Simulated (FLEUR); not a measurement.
# Magnetic state of Fe3Ge from several starts, part 2 of 3

A self-consistent run ends on one state, which hangs on the start. Several orders of Fe3Ge are started in FLEUR and their energies compared.

FLEUR MaX-R8.1; PBE; all-electron FLAPW, Dirac cores, scalar-relativistic bands.

So far, largest spin moment in the muffin-tin sphere (μB): step 2 (run 1 (ferro +++)) 2.27.

**3. Run 2 (antiferro q=(0,1/2,1/2) +-+-+-)**

An opposed order shows whether neighbours prefer unlike signs.

This order needs a doubled cell of 8 atoms. The mesh is halved along the doubled vector, so that both cells sample the same points. The k list default-1 (kpts.xml, not shown) is a Γ-centred 8×4×8 mesh.

inp.xml

```
<?xml version="1.0" encoding="UTF-8" standalone="no"?>
<fleurInput fleurInputVersion="0.39">
   <comment>
      Fe3Ge
   </comment>
   <calculationSetup>
      <cutoffs Kmax="3.6" Gmax="10.8" GmaxXC="10.8" numbands="0"/>
      <scfLoop itmax="90" minDistance="0.00002" maxIterBroyd="15" imix="Anderson" alpha="0.05" precondParam="0.0" spinf="2.0" sdNocoIR="T"/>
      <coreElectrons ctail="T" frcor="F" kcrel="0" coretail_lmax="0"/>
      <xcFunctional name="pbe" relativisticCorrections="F"/>
      <magnetism jspins="2"/>
      <soc l_soc="F" theta="0.0" phi="0.0" spav="F"/>
      <expertModes spex="0" secvar="F"/>
      <geometryOptimization l_f="F" forcealpha="1.0" forcemix="BFGS" epsdisp="0.00001" epsforce="0.00001"/>
      <ldaU l_linMix="F" mixParam="0.05" spinf="1.0"/>
   </calculationSetup>
   <cell>
      <bzIntegration valenceElectrons="124.0" mode="hist" fermiSmearingEnergy="0.00183747">
         <kPointListSelection listName="default-1"/>
         <xi:include xmlns:xi="http://www.w3.org/2001/XInclude" href="kpts.xml"> </xi:include>
      </bzIntegration>
      <xi:include xmlns:xi="http://www.w3.org/2001/XInclude" href="sym.xml"> </xi:include>
      <bulkLattice scale="1.0">
         <bravaisMatrix>
            <row-1>    6.9173434617558840     0.0000000000000000     0.0000000000000000</row-1>
            <row-2>    0.0000000000000000    13.8346869235117680     0.0000000000000000</row-2>
            <row-3>    0.0000000000000000     6.9173434617558840     6.9173434617558840</row-3>
         </bravaisMatrix>
      </bulkLattice>
   </cell>
   <atomSpecies>
      <species name="Iron (Fe) 2.800" element="Fe" atomicNumber="26">
         <mtSphere radius="2.38" gridPoints="787" logIncrement="0.016"/>
         <atomicCutoffs lmax="8" lnonsphr="6"/>
         <electronConfig flipSpins="F">
            <coreConfig>(1s1/2) (2s1/2) (2p1/2) (2p3/2)</coreConfig>
            <valenceConfig>(3s1/2) (3p1/2) (3p3/2) (4s1/2) (3d3/2) (3d5/2)</valenceConfig>
            <stateOccupation state="(3d3/2)" spinUp="1.4" spinDown="1.0"/>
            <stateOccupation state="(3d5/2)" spinUp="3.0" spinDown="0.6"/>
         </electronConfig>
         <energyParameters s="4" p="4" d="3" f="4"/>
         <lo type="SCLO" l="0" n="3" eDeriv="0"/>
         <lo type="SCLO" l="1" n="3" eDeriv="0"/>
      </species>
      <species name="Iron (Fe) -2.800" element="Fe" atomicNumber="26">
         <mtSphere radius="2.38" gridPoints="787" logIncrement="0.016"/>
         <atomicCutoffs lmax="8" lnonsphr="6"/>
         <electronConfig flipSpins="F">
            <coreConfig>(1s1/2) (2s1/2) (2p1/2) (2p3/2)</coreConfig>
            <valenceConfig>(3s1/2) (3p1/2) (3p3/2) (4s1/2) (3d3/2) (3d5/2)</valenceConfig>
            <stateOccupation state="(3d3/2)" spinUp="1.0" spinDown="1.4"/>
            <stateOccupation state="(3d5/2)" spinUp="0.6" spinDown="3.0"/>
         </electronConfig>
         <energyParameters s="4" p="4" d="3" f="4"/>
         <lo type="SCLO" l="0" n="3" eDeriv="0"/>
         <lo type="SCLO" l="1" n="3" eDeriv="0"/>
      </species>
      <species name="Germanium (Ge)" element="Ge" atomicNumber="32">
         <mtSphere radius="2.38" gridPoints="787" logIncrement="0.016"/>
         <atomicCutoffs lmax="8" lnonsphr="6"/>
         <electronConfig flipSpins="F">
            <coreConfig>(1s1/2) (2s1/2) (2p1/2) (2p3/2) (3s1/2) (3p1/2) (3p3/2)</coreConfig>
            <valenceConfig>(4s1/2) (3d3/2) (3d5/2) (4p1/2) (4p3/2)</valenceConfig>
            <stateOccupation state="(4p1/2)" spinUp="0.333333" spinDown="0.333333"/>
            <stateOccupation state="(4p3/2)" spinUp="0.666667" spinDown="0.666667"/>
         </electronConfig>
         <energyParameters s="4" p="4" d="3" f="4"/>
      </species>
   </atomSpecies>
   <atomGroups>
      <atomGroup species="Iron (Fe) 2.800">
         <relPos label="                   1">.0000000000 .0000000000 1.000/2.000</relPos>
         <force calculate="T" relaxXYZ="TTT"/>
      </atomGroup>
      <atomGroup species="Iron (Fe) -2.800">
         <relPos label="                   2">.0000000000 1.000/2.000 1.000/2.000</relPos>
         <force calculate="T" relaxXYZ="TTT"/>
      </atomGroup>
      <atomGroup species="Iron (Fe) 2.800">
         <relPos label="                   3">1.000/2.000 1.000/4.000 .0000000000</relPos>
         <force calculate="T" relaxXYZ="TTT"/>
      </atomGroup>
      <atomGroup species="Iron (Fe) -2.800">
         <relPos label="                   4">1.000/2.000 -1.000/4.000 .0000000000</relPos>
         <force calculate="T" relaxXYZ="TTT"/>
      </atomGroup>
      <atomGroup species="Iron (Fe) 2.800">
         <relPos label="                   5">1.000/2.000 -1.000/4.000 1.000/2.000</relPos>
         <force calculate="T" relaxXYZ="TTT"/>
      </atomGroup>
      <atomGroup species="Iron (Fe) -2.800">
         <relPos label="                   6">1.000/2.000 1.000/4.000 1.000/2.000</relPos>
         <force calculate="T" relaxXYZ="TTT"/>
      </atomGroup>
      <atomGroup species="Germanium (Ge)">
         <relPos label="                   7">.0000000000 .0000000000 .0000000000</relPos>
         <force calculate="T" relaxXYZ="TTT"/>
      </atomGroup>
      <atomGroup species="Germanium (Ge)">
         <relPos label="                   8">.0000000000 1.000/2.000 .0000000000</relPos>
         <force calculate="T" relaxXYZ="TTT"/>
      </atomGroup>
   </atomGroups>
   <output dos="F" band="F" slice="F">
      <bandDOS minEnergy="-.5*Htr" maxEnergy="0.5*Htr" sigma="0.015" storeEVData="T"/>
      <plotting iplot="0" polar="F">
         <plot TwoD="T" vec1="  1.0  0.0  0.0" vec2="  0.0  1.0  0.0" vec3="  0.0  0.0  1.0" zero="  0.0  0.0  0.0" file="plot"/>
      </plotting>
      <moessbauerParams electricFieldGradient="F" isomerShift="F" coreHyperfine="F" valenceHyperfine="F"/>
   </output>
</fleurInput>
```

crystal.txt

```
Fe3Ge
&input film=F cartesian=F /
3.66050052000  0.00000000000  0.00000000000
0.00000000000  7.32100104000  0.00000000000
0.00000000000  3.66050052000  3.66050052000
1.8897261246
1.0 1.0 1.0

8
26 0.00000000000  0.00000000000  0.50000000000 : 2.800
26 0.00000000000  0.50000000000  0.50000000000 : -2.800
26 0.50000000000  0.25000000000  0.00000000000 : 2.800
26 0.50000000000  0.75000000000  0.00000000000 : -2.800
26 0.50000000000  0.75000000000  0.50000000000 : 2.800
26 0.50000000000  0.25000000000  0.50000000000 : -2.800
32 0.00000000000  0.00000000000  0.00000000000
32 0.00000000000  0.50000000000  0.00000000000

&kpt div1=8 div2=4 div3=8 gamma=T /
```

Launch:

```sh
$ OMP_NUM_THREADS=1 inpgen -f crystal.txt > inpgen.log  # inp.xml is then edited as shown
$ OMP_NUM_THREADS=1 mpirun -n 4 fleur_MPI > fleur.log
```

Log:

```text
[banner, memory and clock lines left out]
Welcome to FLEUR        (www.flapw.de)
      MaX-Release 8.1          (www.max-centre.eu)

 ========== k-point set info ==========
 Selected k-point list: default-1
 k-point list type: mesh
 0 x 0 x 0
 Number of k points: 92

 [... set-up left out ...]
 Iteration:     1   Distance:      12.44638519 me/bohr^3
 Iteration:     2   Distance:      11.90461046 me/bohr^3
 Iteration:     3   Distance:       8.60564434 me/bohr^3
 Iteration:     4   Distance:       6.13723951 me/bohr^3
 Iteration:     5   Distance:       3.46893019 me/bohr^3
 Iteration:     6   Distance:       2.54708387 me/bohr^3
 Iteration:     7   Distance:       1.47517762 me/bohr^3
 Iteration:     8   Distance:       1.22960008 me/bohr^3
[... lines left out ...]
 Iteration:    19   Distance:       0.02881812 me/bohr^3
 Iteration:    20   Distance:       0.02142708 me/bohr^3
 Iteration:    21   Distance:       0.01921732 me/bohr^3
 Iteration:    22   Distance:       0.01074218 me/bohr^3
 Iteration:    23   Distance:       0.01011701 me/bohr^3
 Iteration:    24   Distance:       0.00592694 me/bohr^3

--- out.xml (last complete iteration) ---
<iteration numberForCurrentRun="   24" overallNumber="   24">
         [... left out ...]
         <bandgap value="0.0000001702" units="eV"/>
         <sumValenceSingleParticleEnergies value="-86.5348846138" units="Htr"/>
         <FermiEnergy value="0.3778040304" units="Htr"/>
         [... left out ...]
         <magneticMomentsInMTSpheres units="muBohr">
            <globalMagMoment atomType="1" vec="0.00000   0.00000   2.18312"/>
            <globalMagMoment atomType="2" vec="0.00000   0.00000  -2.18312"/>
            <globalMagMoment atomType="3" vec="0.00000   0.00000   2.10697"/>
            <globalMagMoment atomType="4" vec="0.00000   0.00000  -2.10697"/>
            <globalMagMoment atomType="5" vec="0.00000   0.00000   2.10699"/>
            <globalMagMoment atomType="6" vec="0.00000   0.00000  -2.10699"/>
            <globalMagMoment atomType="7" vec="0.00000   0.00000  -0.00437"/>
            <globalMagMoment atomType="8" vec="0.00000   0.00000   0.00437"/>
         </magneticMomentsInMTSpheres>
         [... left out ...]
         <totalEnergy value="   -11834.9678237533" units="Htr">
            <sumOfEigenvalues value="    -6816.9160630632">
               <coreElectrons value="-6730.3811784494"/>
               <valenceElectrons value="-86.5348846138"/>
            </sumOfEigenvalues>
         [... left out ...]
            <freeEnergy value="-11834.9705038703"/>
            <extrapolationTo0K value="-11834.9691638118"/>
         </totalEnergy>
         <densityConvergence units="me/bohr^3">
            <chargeDensity spin="1" distance="0.0033197952"/>
            <chargeDensity spin="2" distance="0.0033159247"/>
            <overallChargeDensity distance="0.0029839869"/>
            <spinDensity distance="0.0059269399"/>
         </densityConvergence>
      </iteration>
```

It took 6 min on 4 MPI ranks of Intel Xeon Platinum 8375C at 2.90GHz (Ice Lake), shared host; peak memory 0.88 GiB.

The run was cut off at its time limit.

After 24 cycles the density distance stands at 0.0059 me/bohr³, still falling.

**4. Order 3, typed as antiferro q=(0,0,1/2) +-+--+**

An opposed order shows whether neighbours prefer unlike signs.

This order needs a doubled cell of 8 atoms. The mesh is halved along the doubled vector, so that both cells sample the same points. The k list default-1 (kpts.xml, not shown) is a Γ-centred 8×8×4 mesh.

Edit inp.xml of step 3 so:

```diff
@@ -25,4 +25,4 @@
             <row-1>    6.9173434617558840     0.0000000000000000     0.0000000000000000</row-1>
-            <row-2>    0.0000000000000000    13.8346869235117680     0.0000000000000000</row-2>
-            <row-3>    0.0000000000000000     6.9173434617558840     6.9173434617558840</row-3>
+            <row-2>    0.0000000000000000     6.9173434617558840     0.0000000000000000</row-2>
+            <row-3>    0.0000000000000000     0.0000000000000000    13.8346869235117680</row-3>
          </bravaisMatrix>
@@ -71,3 +71,4 @@
       <atomGroup species="Iron (Fe) 2.800">
-         <relPos label="                   1">.0000000000 .0000000000 1.000/2.000</relPos>
+         <relPos label="                   1">.0000000000 1.000/2.000 1.000/4.000</relPos>
+         <relPos label="                   6">1.000/2.000 .0000000000 -1.000/4.000</relPos>
          <force calculate="T" relaxXYZ="TTT"/>
@@ -75,3 +76,4 @@
       <atomGroup species="Iron (Fe) -2.800">
-         <relPos label="                   2">.0000000000 1.000/2.000 1.000/2.000</relPos>
+         <relPos label="                   2">.0000000000 1.000/2.000 -1.000/4.000</relPos>
+         <relPos label="                   5">1.000/2.000 .0000000000 1.000/4.000</relPos>
          <force calculate="T" relaxXYZ="TTT"/>
@@ -79,3 +81,3 @@
       <atomGroup species="Iron (Fe) 2.800">
-         <relPos label="                   3">1.000/2.000 1.000/4.000 .0000000000</relPos>
+         <relPos label="                   3">1.000/2.000 1.000/2.000 .0000000000</relPos>
          <force calculate="T" relaxXYZ="TTT"/>
@@ -83,11 +85,3 @@
       <atomGroup species="Iron (Fe) -2.800">
-         <relPos label="                   4">1.000/2.000 -1.000/4.000 .0000000000</relPos>
-         <force calculate="T" relaxXYZ="TTT"/>
-      </atomGroup>
-      <atomGroup species="Iron (Fe) 2.800">
-         <relPos label="                   5">1.000/2.000 -1.000/4.000 1.000/2.000</relPos>
-         <force calculate="T" relaxXYZ="TTT"/>
-      </atomGroup>
-      <atomGroup species="Iron (Fe) -2.800">
-         <relPos label="                   6">1.000/2.000 1.000/4.000 1.000/2.000</relPos>
+         <relPos label="                   4">1.000/2.000 1.000/2.000 1.000/2.000</relPos>
          <force calculate="T" relaxXYZ="TTT"/>
@@ -99,3 +93,3 @@
       <atomGroup species="Germanium (Ge)">
-         <relPos label="                   8">.0000000000 1.000/2.000 .0000000000</relPos>
+         <relPos label="                   8">.0000000000 .0000000000 1.000/2.000</relPos>
          <force calculate="T" relaxXYZ="TTT"/>
```

crystal.txt

```
Fe3Ge
&input film=F cartesian=F /
3.66050052000  0.00000000000  0.00000000000
0.00000000000  3.66050052000  0.00000000000
0.00000000000  0.00000000000  7.32100104000
1.8897261246
1.0 1.0 1.0

8
26 0.00000000000  0.50000000000  0.25000000000 : 2.800
26 0.00000000000  0.50000000000  0.75000000000 : -2.800
26 0.50000000000  0.50000000000  0.00000000000 : 2.800
26 0.50000000000  0.50000000000  0.50000000000 : -2.800
26 0.50000000000  0.00000000000  0.25000000000 : -2.800
26 0.50000000000  0.00000000000  0.75000000000 : 2.800
32 0.00000000000  0.00000000000  0.00000000000
32 0.00000000000  0.00000000000  0.50000000000

&kpt div1=8 div2=8 div3=4 gamma=T /
```

Log:

```text
[banner, memory and clock lines left out]
Welcome to FLEUR        (www.flapw.de)
      MaX-Release 8.1          (www.max-centre.eu)

 ========== k-point set info ==========
 Selected k-point list: default-1
 k-point list type: mesh
 0 x 0 x 0
 Number of k points: 48

 [... set-up left out ...]
 Iteration:     1   Distance:      13.63473794 me/bohr^3
 Iteration:     2   Distance:      13.02570444 me/bohr^3
 Iteration:     3   Distance:      10.15595779 me/bohr^3
 Iteration:     4   Distance:       6.72470584 me/bohr^3
 Iteration:     5   Distance:       3.74618186 me/bohr^3
[...]
<sumOfEigenvalues value="    -6816.9234864123">
               <coreElectrons value="-6730.4014950653"/>
               <valenceElectrons value="-86.5219913470"/>
            </sumOfEigenvalues>
         [... left out ...]
            <freeEnergy value="-11834.9584884632"/>
            <extrapolationTo0K value="-11834.9569350981"/>
         </totalEnergy>
         <densityConvergence units="me/bohr^3">
            <chargeDensity spin="1" distance="0.0000091974"/>
            <chargeDensity spin="2" distance="0.0000067518"/>
            <overallChargeDensity distance="0.0000081715"/>
            <spinDensity distance="0.0000139134"/>
         </densityConvergence>
      </iteration>
```

Wall time 4.2 min (4 MPI ranks); peak memory 0.51 GiB.

Spin moment in the muffin-tin sphere by atom:

| atom | spin moment in the muffin-tin sphere (μB) |
| --- | --- |
| Fe1 | 2.03 |
| Fe2 | -2.03 |
| Fe3 | 2.13 |
| Fe4 | -2.13 |
| Fe5 | -2.03 |
| Fe6 | 2.03 |
| Ge7 | -0.02 |
| Ge8 | 0.02 |

Numbers from this step:

- free energy: -322045.6266 eV
- program's band gap on this mesh (in a metal only a level spacing): 5.00e-9 eV
- magnetization: 0 μB
- final state: antiferromagnetic

It lies 204 meV a seeded atom over the first start, and its largest moment is 2.13 μB against 2.27 μB.

**5. Order 4, typed as antiferro q=(1/2,1/2,1/2) +-+-+-**

Another pattern of signs weighs the neighbour shells otherwise.

This order needs a doubled cell of 8 atoms. The mesh is halved along the doubled vector, so that both cells sample the same points. The k list default-1 (kpts.xml, not shown) is a Γ-centred 4×8×8 mesh.

Edit inp.xml of step 4 so:

```diff
@@ -24,5 +24,5 @@
          <bravaisMatrix>
-            <row-1>    6.9173434617558840     0.0000000000000000     0.0000000000000000</row-1>
-            <row-2>    0.0000000000000000     6.9173434617558840     0.0000000000000000</row-2>
-            <row-3>    0.0000000000000000     0.0000000000000000    13.8346869235117680</row-3>
+            <row-1>   13.8346869235117680     0.0000000000000000     0.0000000000000000</row-1>
+            <row-2>    6.9173434617558840     6.9173434617558840     0.0000000000000000</row-2>
+            <row-3>    6.9173434617558840     0.0000000000000000     6.9173434617558840</row-3>
          </bravaisMatrix>
@@ -71,4 +71,3 @@
       <atomGroup species="Iron (Fe) 2.800">
-         <relPos label="                   1">.0000000000 1.000/2.000 1.000/4.000</relPos>
-         <relPos label="                   6">1.000/2.000 .0000000000 -1.000/4.000</relPos>
+         <relPos label="                   1">1.000/2.000 1.000/2.000 1.000/2.000</relPos>
          <force calculate="T" relaxXYZ="TTT"/>
@@ -76,4 +75,3 @@
       <atomGroup species="Iron (Fe) -2.800">
-         <relPos label="                   2">.0000000000 1.000/2.000 -1.000/4.000</relPos>
-         <relPos label="                   5">1.000/2.000 .0000000000 1.000/4.000</relPos>
+         <relPos label="                   2">.0000000000 1.000/2.000 1.000/2.000</relPos>
          <force calculate="T" relaxXYZ="TTT"/>
@@ -81,3 +79,4 @@
       <atomGroup species="Iron (Fe) 2.800">
-         <relPos label="                   3">1.000/2.000 1.000/2.000 .0000000000</relPos>
+         <relPos label="                   3">.0000000000 1.000/2.000 .0000000000</relPos>
+         <relPos label="                   5">.0000000000 .0000000000 1.000/2.000</relPos>
          <force calculate="T" relaxXYZ="TTT"/>
@@ -85,3 +84,4 @@
       <atomGroup species="Iron (Fe) -2.800">
-         <relPos label="                   4">1.000/2.000 1.000/2.000 1.000/2.000</relPos>
+         <relPos label="                   4">1.000/2.000 1.000/2.000 .0000000000</relPos>
+         <relPos label="                   6">1.000/2.000 .0000000000 1.000/2.000</relPos>
          <force calculate="T" relaxXYZ="TTT"/>
@@ -93,3 +93,3 @@
       <atomGroup species="Germanium (Ge)">
-         <relPos label="                   8">.0000000000 .0000000000 1.000/2.000</relPos>
+         <relPos label="                   8">1.000/2.000 .0000000000 .0000000000</relPos>
          <force calculate="T" relaxXYZ="TTT"/>
```

crystal.txt

```
Fe3Ge
&input film=F cartesian=F /
7.32100104000  0.00000000000  0.00000000000
3.66050052000  3.66050052000  0.00000000000
3.66050052000  0.00000000000  3.66050052000
1.8897261246
1.0 1.0 1.0

8
26 0.50000000000  0.50000000000  0.50000000000 : 2.800
26 0.00000000000  0.50000000000  0.50000000000 : -2.800
26 0.00000000000  0.50000000000  0.00000000000 : 2.800
26 0.50000000000  0.50000000000  0.00000000000 : -2.800
26 0.00000000000  0.00000000000  0.50000000000 : 2.800
26 0.50000000000  0.00000000000  0.50000000000 : -2.800
32 0.00000000000  0.00000000000  0.00000000000
32 0.50000000000  0.00000000000  0.00000000000

&kpt div1=4 div2=8 div3=8 gamma=T /
```

Log:

```text
[banner, memory and clock lines left out]
Welcome to FLEUR        (www.flapw.de)
      MaX-Release 8.1          (www.max-centre.eu)

 ========== k-point set info ==========
 Selected k-point list: default-1
 k-point list type: mesh
 0 x 0 x 0
 Number of k points: 80

 [... set-up left out ...]
 Iteration:     1   Distance:      13.25656124 me/bohr^3
 Iteration:     2   Distance:      12.71331418 me/bohr^3
 Iteration:     3   Distance:       7.13078939 me/bohr^3
 Iteration:     4   Distance:       4.36556940 me/bohr^3
 Iteration:     5   Distance:       3.34020591 me/bohr^3
[...]
<sumOfEigenvalues value="    -6816.9902656378">
               <coreElectrons value="-6730.4138492881"/>
               <valenceElectrons value="-86.5764163497"/>
            </sumOfEigenvalues>
         [... left out ...]
            <freeEnergy value="-11834.9718773003"/>
            <extrapolationTo0K value="-11834.9707187605"/>
         </totalEnergy>
         <densityConvergence units="me/bohr^3">
            <chargeDensity spin="1" distance="0.0000081464"/>
            <chargeDensity spin="2" distance="0.0000081515"/>
            <overallChargeDensity distance="0.0000099849"/>
            <spinDensity distance="0.0000128812"/>
         </densityConvergence>
      </iteration>
```

Elapsed: 5 min, on 4 MPI ranks; peak memory 0.61 GiB; 20 min of CPU time.

This step gave:

```yaml
free_energy: -322045.9910 eV
program_s_band_gap_on_this_mesh_in_a_metal_only_a_level_spacing: 0.002655 eV
magnetization: 0 μB
final_state: antiferromagnetic
largest_moment: 2.099 μB
```

It lies 143 meV a seeded atom over the first start, and its largest moment is 2.10 μB against 2.27 μB.

(Continued in part 3 of 3.)

[Logs and program files are shortened in this print: banners, set-up blocks, solver, clock and traceback lines can be left out without a mark of their own.]

[Logs are printed without paths, hosts, clocks, repeated set-up lines and the standing remarks that a program may print on its own settings, such as how far it seeks lower states.]

[Hosts, paths, dates, database ids (printed as entryN), source tags and the programs' standing remarks are cut or masked in the printed files.]

[Where a cell is said to come from a database of computed structures, the database is the Materials Project.]
